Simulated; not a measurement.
## Sc_Zr (−1) in a 96-atom cell of ZrO2 (P2_1/c)

Aim: the structure, spin and electronic states of Sc_Zr in ZrO2 (P2_1/c) with charge −1. The model is a cell of 96 host atoms with 1 Zr taken out and 1 Sc put in.

Calculated with an electronic-structure code; plane-wave PAW DFT, r2SCAN; relaxation and single points of a defect supercell at fixed charge in a uniform background.

### 1. The structure

The cell holds 96 atoms: 31 Zr, 64 O and 1 Sc. Its edges and angles: a = 10.304 Å, b = 10.454 Å, c = 10.658 Å, α = 90.0°, β = 99.4°, γ = 90.0°. It derives from ZrO2 (space group P2_1/c). Nearest the centre at fractional (0.638, 0.521, 0.605): Sc88 at 0.00 Å, O90 at 2.05 Å, O24 at 2.07 Å, O68 at 2.15 Å, O77 at 2.16 Å, O91 at 2.17 Å, O93 at 2.26 Å, O58 at 2.27 Å. The cell carries charge −1.

Screening for the image-charge correction: ε∞ = principal values (4.99, 5.46, 5.48), ε0 = principal values (17.55, 22.75, 24.92), computed on the host (DFPT, PBEsol, on the r2SCAN cell), and a cell off the functional's own equilibrium shifts the ionic part.

The cell's shortest repeat is 10.3 Å.

### 2. Relaxing the atoms, r2SCAN

Each atom starts 0.05 Å or so off its site in a random direction. Forces are taken at one point at (¼, ¼, ¼). The cell holds 1 electron more than the neutral one, with a uniform background that keeps it neutral on the whole.

qm1.relax/input.yaml reads:

```yaml
crystal:
  lattice:
    - [10.30448712, 0.0, 0.00352834]
    - [0.0, 10.45403705, 0.0]
    - [-1.74354127, 0.0, 10.51483505]
  atoms:
    - { symbol: Zr, position: [0.36192815, 0.47894413, 0.39512011] }
    - { symbol: Zr, position: [0.36192815, 0.27105587, 0.14512011] }
[... 7 atom lines left out ...]
    - { symbol: O, position: [0.22480158, 0.37131398, 0.48895345] }
    - { symbol: O, position: [0.4653976, 0.33315554, 0.32798761] }
[... 1 atom line left out ...]
    - { symbol: Zr, position: [0.36192815, 0.47894413, 0.89512011] }
    - { symbol: Zr, position: [0.36192815, 0.27105587, 0.64512011] }
[... 8 atom lines left out ...]
    - { symbol: O, position: [0.4653976, 0.33315554, 0.82798761] }
    - { symbol: O, position: [0.4653976, 0.41684446, 0.57798761] }
[... 4 atom lines left out ...]
    - { symbol: O, position: [0.0346024, 0.58315554, 0.42201239] }
[... 3 atom lines left out ...]
    - { symbol: O, position: [0.27519842, 0.62131398, 0.26104655] }
[... 1 atom line left out ...]
    - { symbol: O, position: [0.4653976, 0.83315554, 0.32798761] }
[... 2 atom lines left out ...]
    - { symbol: Zr, position: [0.36192815, 0.77105587, 0.64512011] }
[... 2 atom lines left out ...]
    - { symbol: O, position: [0.0346024, 0.58315554, 0.92201239] }
    - { symbol: O, position: [0.0346024, 0.66684446, 0.67201239] }
    - { symbol: O, position: [0.27519842, 0.62868602, 0.51104655] }
[... 1 atom line left out ...]
    - { symbol: O, position: [0.27519842, 0.62131398, 0.76104655] }
[... 1 atom line left out ...]
    - { symbol: O, position: [0.4653976, 0.83315554, 0.82798761] }
    - { symbol: O, position: [0.4653976, 0.91684446, 0.57798761] }
    - { symbol: Zr, position: [0.86192815, 0.47894413, 0.39512011] }
[... 1 atom line left out ...]
    - { symbol: Zr, position: [0.63807185, 0.22894413, 0.35487989] }
[... 4 atom lines left out ...]
    - { symbol: O, position: [0.72480158, 0.37868602, 0.23895345] }
[... 1 atom line left out ...]
    - { symbol: O, position: [0.72480158, 0.37131398, 0.48895345] }
[... 2 atom lines left out ...]
    - { symbol: Zr, position: [0.86192815, 0.47894413, 0.89512011] }
    - { symbol: Zr, position: [0.86192815, 0.27105587, 0.64512011] }
    - { symbol: Zr, position: [0.63807185, 0.22894413, 0.85487989] }
[... 2 atom lines left out ...]
    - { symbol: O, position: [0.5346024, 0.16684446, 0.67201239] }
    - { symbol: O, position: [0.77519842, 0.12868602, 0.51104655] }
    - { symbol: O, position: [0.72480158, 0.37868602, 0.73895345] }
    - { symbol: O, position: [0.77519842, 0.12131398, 0.76104655] }
    - { symbol: O, position: [0.72480158, 0.37131398, 0.98895345] }
    - { symbol: O, position: [0.9653976, 0.33315554, 0.82798761] }
    - { symbol: O, position: [0.9653976, 0.41684446, 0.57798761] }
[... 2 atom lines left out ...]
    - { symbol: Zr, position: [0.63807185, 0.72894413, 0.35487989] }
[... 1 atom line left out ...]
    - { symbol: O, position: [0.5346024, 0.58315554, 0.42201239] }
    - { symbol: O, position: [0.5346024, 0.66684446, 0.17201239] }
    - { symbol: O, position: [0.77519842, 0.62868602, 0.01104655] }
[... 1 atom line left out ...]
    - { symbol: O, position: [0.77519842, 0.62131398, 0.26104655] }
    - { symbol: O, position: [0.72480158, 0.87131398, 0.48895345] }
[... 3 atom lines left out ...]
    - { symbol: Zr, position: [0.86192815, 0.77105587, 0.64512011] }
    - { symbol: Zr, position: [0.63807185, 0.72894413, 0.85487989] }
    - { symbol: Sc, position: [0.63807185, 0.52105587, 0.60487989] }
    - { symbol: O, position: [0.5346024, 0.58315554, 0.92201239] }
    - { symbol: O, position: [0.5346024, 0.66684446, 0.67201239] }
    - { symbol: O, position: [0.77519842, 0.62868602, 0.51104655] }
    - { symbol: O, position: [0.72480158, 0.87868602, 0.73895345] }
    - { symbol: O, position: [0.77519842, 0.62131398, 0.76104655] }
[... 2 atom lines left out ...]
    - { symbol: O, position: [0.9653976, 0.91684446, 0.57798761] }
  host:
    repeats: [2, 2, 2]
    atoms:
      - { symbol: Zr, position: [0.7238563, 0.95788826, 0.79024022] }
      - { symbol: Zr, position: [0.7238563, 0.54211174, 0.29024022] }
      # ... 10 more atoms of the perfect host
total_charge: -1
basis:
  ecutwfc: 500
  xc_grid: 2
hamiltonian:
  xc: r2scan
  pseudopotentials: { kind: paw, paw: { folder: soft_1 } }
kpoints:
  mp_grid: { grid: [1, 1, 1], shift: [0.25, 0.25, 0.25] }
scf:
  occupations: { method: fixed }
  max_iter: 60
output:
  forces: true
  charged_corrections:
    epsilon: [[5.41, 0.0, 0.17], [0.0, 5.46, 0.0], [0.17, 0.0, 5.06]]
    static_epsilon: [[24.57, 0.0, 1.56], [0.0, 22.75, 0.0], [1.56, 0.0, 17.9]]
    defect_position: [0.638072, 0.521056, 0.60488]
relax:
  f_tol: 0.02
  max_steps: 80
  random_displacement: { amplitude: 0.05, seed: 7277 }
checkpoint:
  write: "../qm1.relax.run"
  compress: false
  write_wavefunctions: true
  write_every: 100000
```

The run is started by

```
$ dft run input.yaml --threads 8 --pin off --max-ram 15073MiB --backend cpu --events-out ev --progress --plain --runs-dir out
```

Numbers of over 12 decimals in the logs are rounded to 6 here.

Log:

```text
[... repeated set-up lines and file paths are left out, and long positions are rounded to six places ...]
Engine: dft, aarch64-unknown-linux-gnu
Pseudopotentials: kind: paw
Pseudopotential: Zr, paw, valence charge 12, recommended cutoff 500 eV (meta_gga), soft_1/Zr.paw
Pseudopotential: O, paw, valence charge 6, recommended cutoff 500 eV (meta_gga), soft_1/O.paw
Pseudopotential: Sc, paw, valence charge 11, recommended cutoff 500 eV (meta_gga), soft_1/Sc.paw
Functional definition: r2SCAN
  parameter k0 = 0.174
  parameter k1 = 0.065
  parameter a1 = 4.9479
  exchange = r2scan_x(k0 = k0, k1 = k1, a1 = a1)
  correlation = r2scan_c
Crystal: 96 atoms, lattice volume = 1132.759 Å³
Basis set: ecut = 500 eV, 28759 PW (Γ), exchange–correlation on 160×160×160 points (8 copies of the dense FFT grid, shifted against one another)
Bands: 480, of which v1, the nominal top of the filled ones, is band 384 counted from 1 (383 counted from 0)
Symmetry: 1 space group operations
k-points: 1
Non-local potential: Zr, projectors of the file, l = 0: 3, l = 1: 2, l = 2: 2, l = 3: 1
Non-local potential: O, projectors of the file, l = 0: 2, l = 1: 2, l = 2: 1
Non-local potential: Sc, projectors of the file, l = 0: 3, l = 1: 2, l = 2: 3, l = 3: 1
PAW form: soft (Blöchl's): semilocal exchange-correlation on the pseudo side does not see the compensation charge
PAW frozen core: Zr, regenerated for the run's functional (the file was generated under x = pbe(κ = 0.804, μ = 0.219515), c = pbe(β = 0.066725))
PAW frozen core: O, regenerated for the run's functional (the file was generated under x = pbe(κ = 0.804, μ = 0.219515), c = pbe(β = 0.066725))
PAW frozen core: Sc, regenerated for the run's functional (the file was generated under x = pbe(κ = 0.804, μ = 0.219515), c = pbe(β = 0.066725))
PAW one-centre angular grid: Zr, 590 points (default); XC on 160 Gauss nodes
PAW one-centre angular grid: O, 302 points (default); XC on 160 Gauss nodes
PAW one-centre angular grid: Sc, 590 points (default); XC on 224 Gauss nodes
Initial density: superposition of atomic densities (chi_scale 0.1, normalization cell, long waves kept (reshape's long-wave potential 0.14 eV rms))
Initial wavefunctions: pseudopotential atomic-orbital guess
Functional: x = r2scan, c = r2scan; τ floored in thin density (d = 2e-4 eV/Å³)
SCF iter   1: F=—  HF=-168749.892357 eV  |F-HF|=—  |Δ(HF+E_count)|=         —  Δρ=6.10e-2  dr2=4.28e1  dr2_τ=8.44e0  ethr=3.10e-3  ⟨swp⟩=5.0  Hψ=1315  notcnv=0  defer=93
preconditioner: auto → Resta (q_TF=auto, 2.557 Å⁻¹)  ε∞=3.7  [insulator: Δε(μ)=4.255 eV  Ē_g=17.836 eV  n_scr=316 (ndim 8)  ℏωp=29.3 eV  f_vac=0.000  ε∞_Penn≈3.7]
SCF iter   2: F=—  HF=-168752.141643 eV  |F-HF|=—  |Δ(HF+E_count)|=    2.25e0  Δρ=3.56e-2  dr2=9.77e0  dr2_τ=1.37e0  ethr=3.10e-3  ⟨swp⟩=2.0  Hψ=772  notcnv=0  defer=92
SCF iter   3: F=—  HF=-168754.869094 eV  |F-HF|=—  |Δ(HF+E_count)|=    2.73e0  Δρ=1.38e-2  dr2=2.60e0  dr2_τ=2.06e-1  ethr=1.27e-3  ⟨swp⟩=3.0  Hψ=584  notcnv=0  defer=92
SCF iter   4: F=—  HF=-168754.820761 eV  |F-HF|=—  |Δ(HF+E_count)|=   4.83e-2  Δρ=3.12e-3  dr2=8.48e-2  dr2_τ=7.48e-3  ethr=3.39e-4  ⟨swp⟩=2.0  Hψ=769  notcnv=0  defer=93
SCF iter   5: F=—  HF=-168754.853268 eV  |F-HF|=—  |Δ(HF+E_count)|=   3.25e-2  Δρ=1.71e-3  dr2=2.74e-2  dr2_τ=3.12e-3  ethr=1.10e-5  ⟨swp⟩=2.0  Hψ=646  notcnv=0  defer=94
SCF iter   6: F=—  HF=-168754.849707 eV  |F-HF|=—  |Δ(HF+E_count)|=   3.56e-3  Δρ=4.35e-4  dr2=1.87e-3  dr2_τ=2.28e-4  ethr=3.57e-6  ⟨swp⟩=2.0  Hψ=646  notcnv=0  defer=94
SCF iter   7: F=—  HF=-168754.847962 eV  |F-HF|=—  |Δ(HF+E_count)|=   1.74e-3  Δρ=9.40e-5  dr2=8.67e-5  dr2_τ=1.10e-5  ethr=2.44e-7  ⟨swp⟩=2.0  Hψ=644  notcnv=0  defer=93
SCF iter   8: F=—  HF=-168754.848002 eV  |F-HF|=—  |Δ(HF+E_count)|=   4.03e-5  Δρ=5.70e-5  dr2=3.08e-5  dr2_τ=3.45e-6  ethr=1.30e-9  ⟨swp⟩=5.0  Hψ=1509  notcnv=0
SCF iter   9: F=-168754.847999 eV  HF=-168754.847999 eV  |F-HF|=1.87e-7  |Δ(HF+E_count)|=   2.91e-6  Δρ=1.18e-5  dr2=1.28e-6  dr2_τ=1.51e-7  ethr=1.30e-9  ⟨swp⟩=2.0  Hψ=1512  notcnv=0
SCF 1 converged in 9 iterations: F = -168754.847999 eV  dr2 = 1.28e-6
  greatest PAW one-centre occupation: 1.005 electrons in one spin orbital (limit 2), on the Zr atom at site 86 (counted from 0), in its partial waves of l = 0
relax step   1: F+E_penalty+E_count = -168754.84799937 eV  Δ(F+E_penalty+E_count) = +0.000e0 eV  max|allowed force component| = 2.582e0 eV/Å  Δτ_max = 0.0000 Å  (9 SCF iters, dr2 threshold 1.00e-5 eV, accepted)
[... the SCF cycles and remarks between the steps are left out from here to the last step ...]
relax step   2: F+E_penalty+E_count = -168756.09997744 eV  Δ(F+E_penalty+E_count) = -1.252e0 eV  max|allowed force component| = 1.294e0 eV/Å  Δτ_max = 0.1248 Å  (7 SCF iters, dr2 threshold 1.00e-4 eV, accepted)
relax step   3: F+E_penalty+E_count = -168756.72556655 eV  Δ(F+E_penalty+E_count) = -6.256e-1 eV  max|allowed force component| = 2.376e0 eV/Å  Δτ_max = 0.2000 Å  (7 SCF iters, dr2 threshold 1.00e-4 eV, accepted)
relax step   4: F+E_penalty+E_count = -168757.07408471 eV  Δ(F+E_penalty+E_count) = -3.485e-1 eV  max|allowed force component| = 2.431e-1 eV/Å  Δτ_max = 0.1882 Å  (6 SCF iters, dr2 threshold 1.00e-4 eV, accepted)
relax step   5: F+E_penalty+E_count = -168757.08916480 eV  Δ(F+E_penalty+E_count) = -1.508e-2 eV  max|allowed force component| = 3.097e-2 eV/Å  Δτ_max = 0.0270 Å  (6 SCF iters, dr2 threshold 3.69e-6 eV, accepted)
relax step   6: F+E_penalty+E_count = -168757.08952034 eV  Δ(F+E_penalty+E_count) = -3.555e-4 eV  max|allowed force component| = 2.858e-2 eV/Å  Δτ_max = 0.0067 Å  (6 SCF iters, accepted)
SCF iter   1: F=—  HF=-168757.090912 eV  |F-HF|=—  |Δ(HF+E_count)|=         —  Δρ=1.68e-4  dr2=2.02e-4  dr2_τ=3.90e-3  ethr=3.03e-7  ⟨swp⟩=4.0  Hψ=1037  notcnv=0  defer=94
SCF iter   2: F=—  HF=-168757.091575 eV  |F-HF|=—  |Δ(HF+E_count)|=   6.64e-4  Δρ=9.02e-5  dr2=5.84e-5  dr2_τ=5.59e-6  ethr=2.63e-8  ⟨swp⟩=2.0  Hψ=896  notcnv=0  defer=89
SCF iter   3: F=—  HF=-168757.089757 eV  |F-HF|=—  |Δ(HF+E_count)|=   1.82e-3  Δρ=3.31e-5  dr2=8.28e-6  dr2_τ=1.73e-6  ethr=7.61e-9  ⟨swp⟩=2.0  Hψ=775  notcnv=0  defer=89
SCF iter   4: F=—  HF=-168757.089758 eV  |F-HF|=—  |Δ(HF+E_count)|=   7.17e-7  Δρ=1.09e-5  dr2=6.58e-7  dr2_τ=1.43e-7  ethr=1.08e-9  ⟨swp⟩=2.0  Hψ=643  notcnv=0  defer=89
SCF iter   5: F=—  HF=-168757.089758 eV  |F-HF|=—  |Δ(HF+E_count)|=   3.83e-7  Δρ=4.64e-6  dr2=1.21e-7  dr2_τ=1.59e-8  ethr=1.30e-11  ⟨swp⟩=4.0  Hψ=1636  notcnv=0
SCF iter   6: F=-168757.089758 eV  HF=-168757.089758 eV  |F-HF|=2.33e-10  |Δ(HF+E_count)|=   9.07e-8  Δρ=1.06e-6  dr2=8.56e-9  dr2_τ=9.55e-10  ethr=1.30e-11  ⟨swp⟩=4.0  Hψ=1253  notcnv=0
SCF 7 converged in 6 iterations: F = -168757.089758 eV  dr2 = 8.56e-9
relax step   7: F+E_penalty+E_count = -168757.08975843 eV  Δ(F+E_penalty+E_count) = -2.381e-4 eV  max|allowed force component| = 4.831e-3 eV/Å  Δτ_max = 0.0056 Å  (6 SCF iters, accepted)
NSCF: frozen V_eff on 1 k-points
the band table was solved once a step of the walk had ended and its energy, with any forces and stress, was formed, with the checks that follow a solve (2014 applications of the Hamiltonian). They found nothing against the state; [...]
iter 1 solved again at ethr=1.13e-12 eV; its pass at ethr=3.10e-3 eV (dr2=8.65e-9 eV) is discarded
SCF iter   1: F=—  HF=-168757.089758 eV  |F-HF|=—  |Δ(HF+E_count)|=         —  Δρ=1.06e-6  dr2=8.61e-9  dr2_τ=9.60e-10  ethr=1.13e-12  ⟨swp⟩=2.0  Hψ=1704  notcnv=0
SCF iter   2: F=-168757.089758 eV  HF=-168757.089758 eV  |F-HF|=1.40e-9  |Δ(HF+E_count)|=   1.48e-9  Δρ=5.29e-7  dr2=2.07e-9  dr2_τ=2.88e-10  ethr=1.12e-12  ⟨swp⟩=3.0  Hψ=1009  notcnv=0
SCF 8 converged in 2 iterations: F = -168757.089758 eV  dr2 = 2.07e-9
NSCF: frozen V_eff on 1 k-points
the band table was solved once a step of the walk had ended and its energy, with any forces and stress, was formed, with the checks that follow a solve (1355 applications of the Hamiltonian). They found nothing against the state; [...]
SCF converged after 2 iterations
Free energy (F): -168757.089758 eV
Harris-Foulkes:  -168757.089758 eV  (|F-HF|=1.40e-9)
Internal energy: -168757.089758 eV  (E = F + TS)
E sigma→0 (E₀):  -168757.089758 eV
Fermi energy:    9.860935 eV
--- Per-component energies (eV) ---
  E_band       = -3721.339816
  E_kinetic    = 20947.480123
  E_local      = -40122.769087  (includes V_loc(G=0)·N_el)
  E_nonlocal   = 5666.328162
  E_hartree    = 14012.677850
  E_xc         = -9329.699565
  E_vxc        = -13041.931623  (∫ρ·V_xc dr)
  E_paw        = -103938.291518  (= ΣΔE_a)
  E_vpaw       = -5993.815963  (= ΣTr[D̂ρ^β])
  E_aug_tail   = 0.017024  (compensation charges beyond the density's cutoff)
  E_vtau       = 797.996043  (kinetic-family band-sum trace: ∫τ·v_τ [+ j·A + Jᵃ·Aᵃ] dr)
  E_ewald      = -55985.443027
  E_core_change = -7.389720  (= ΣΔE_core)
  E_smearing   = -0.000000  (= −TS)
  E_closure    = 0.000000  (closes the sum)
  E_deformation_potential = -20.038663  (in the stress; not in F)
  Σ components = -168757.089758   (vs F -168757.089758, Δ=0.00e0)
--- Forces (eV/Å), atoms counted from 1 ---
  atom   1  Zr     0.00135972    -0.00151362     0.00128697
  atom   2  Zr     0.00105994    -0.00111970     0.00128701
  [... 21 atoms left out ...]
  atom  24  O      0.00147105     0.00171013    -0.00090273
  [... 33 atoms left out ...]
  atom  58  O      0.00024305    -0.00111647    -0.00022684
  [... 9 atoms left out ...]
  atom  68  O     -0.00078540    -0.00079038     0.00187961
  [... 8 atoms left out ...]
  atom  77  O     -0.00094771     0.00010972     0.00056883
  [... 9 atoms left out ...]
  atom  87  Zr     0.00101985    -0.00039038     0.00086941
  atom  88  Sc     0.00333602    -0.00427431     0.00294619
  [... 1 atom left out ...]
  atom  90  O      0.00256137    -0.00055590     0.00341724
  atom  91  O      0.00068278    -0.00138166     0.00097273
  [... 1 atom left out ...]
  atom  93  O     -0.00217399    -0.00077654    -0.00245694
  [... 3 atoms left out ...]
  max |Σ_I F_I| component: 1.44e-3 eV/Å
--- Charged-cell corrections in eV (Makov–Payne, q = -1.000 e, ε = [[24.570, 0.000, 1.560], [0.000, 22.750, 0.000], [1.560, 0.000, 17.900]]) ---
  F (periodic)     = -168757.089758  (uncorrected; the corrections below are reported, never added to it)
  E_corr1          = +0.090423  (monopole, q²α_M/2ε̄L, of the cell on which ε is isotropic)
  F Makov-Payne    = -168756.999335  (F + E_corr1; no measured alignment; for a localised charge, not one spread in a band: unchecked)
  no potential alignment in this run, which stands beside a crystal: run the host's input off dft write-host-input, and read the two finished runs by dft place-levels (neither reads a slab, a wire or a sheet, whose cell leaves a vacuum)
--- Band table (eV) ---
  k-point 0: bands = ["-39.2278", "-39.1233", "-39.1121", "-39.1091", [... 472 left out ...] "17.3233", "17.3403", "17.3890", "17.4436"]
--- Relaxed structure (7 steps of the walk, 7 accepted, 0 SCFs on fresh bases) ---
  F+E_penalty+E_count = -168757.08975843 eV   max|allowed force component| = 4.831e-3 eV/Å
  atoms:
    - { symbol: Zr, position: [0.364629, 0.478673, 0.396881] }
    - { symbol: Zr, position: [0.362221, 0.270880, 0.145248] }
    [... 21 atoms left out ...]
    - { symbol: O, position: [0.463574, 0.415634, 0.577127] }
    [... 33 atoms left out ...]
    - { symbol: O, position: [0.726477, 0.368966, 0.488492] }
    [... 9 atoms left out ...]
    - { symbol: O, position: [0.726542, 0.377408, 0.740701] }
    [... 8 atoms left out ...]
    - { symbol: O, position: [0.533966, 0.583344, 0.420411] }
    [... 9 atoms left out ...]
    - { symbol: Zr, position: [0.638257, 0.726540, 0.852401] }
    - { symbol: Sc, position: [0.636631, 0.519623, 0.603020] }
    [... 1 atom left out ...]
    - { symbol: O, position: [0.535259, 0.667547, 0.672729] }
    - { symbol: O, position: [0.777156, 0.628818, 0.509306] }
    [... 1 atom left out ...]
    - { symbol: O, position: [0.778589, 0.622894, 0.762831] }
    [... 3 atoms left out ...]
```

It took 2.8 min on 8 threads of Arm Neoverse V2, shared host; peak memory 4.3 GiB.

Step by step:

```csv
step,energy less that of the first step (eV),largest force component (eV/Å)
1,0.0000,2.5822
2,-1.2520,1.2944
3,-1.8776,2.3756
4,-2.2261,0.2431
5,-2.2412,0.0310
6,-2.2415,0.0286
7,-2.2418,0.0048
```

The atoms that moved most (Å, from the sites as typed, ahead of the random displacement, the mean shift of all atoms taken out):

```csv
atom,dx,dy,dz,length
O93,0.029,0.020,0.019,0.040
Zr86,-0.021,-0.032,-0.007,0.039
Zr87,0.004,-0.022,-0.025,0.034
Zr38,0.029,-0.016,0.005,0.033
Zr49,-0.023,0.008,0.019,0.031
Zr1,0.022,0.001,0.019,0.029
Zr75,-0.006,-0.020,0.020,0.029
O91,0.021,0.005,-0.018,0.028
```

The largest force component ends at 0.0048 eV/Å, within the tolerance of 0.02 eV/Å. The energy fell by 2.24 eV, counted from the randomly displaced start.

Neighbours of Sc88 at the end:

```csv
atom,distance (Å)
O24,2.068
O90,2.071
O77,2.163
O68,2.186
O91,2.207
O58,2.280
O93,2.322
Zr1,3.295
```

(Part 1 of 2 ends here.)

[Logs are printed without paths, hosts, clocks, repeated set-up lines and the standing remarks that a program may print on its own settings, such as how far it seeks lower states.]

[Hosts, paths, dates, database ids (printed as entryN), source tags and the programs' standing remarks are cut or masked in the printed files.]

[A defect's name tells the site on which it was built; relaxed atoms can leave that site.]

[For some hosts the program warned that the k-mesh of the response run may be too coarse for force constants and the static dielectric constant; such warnings are not shown here.]
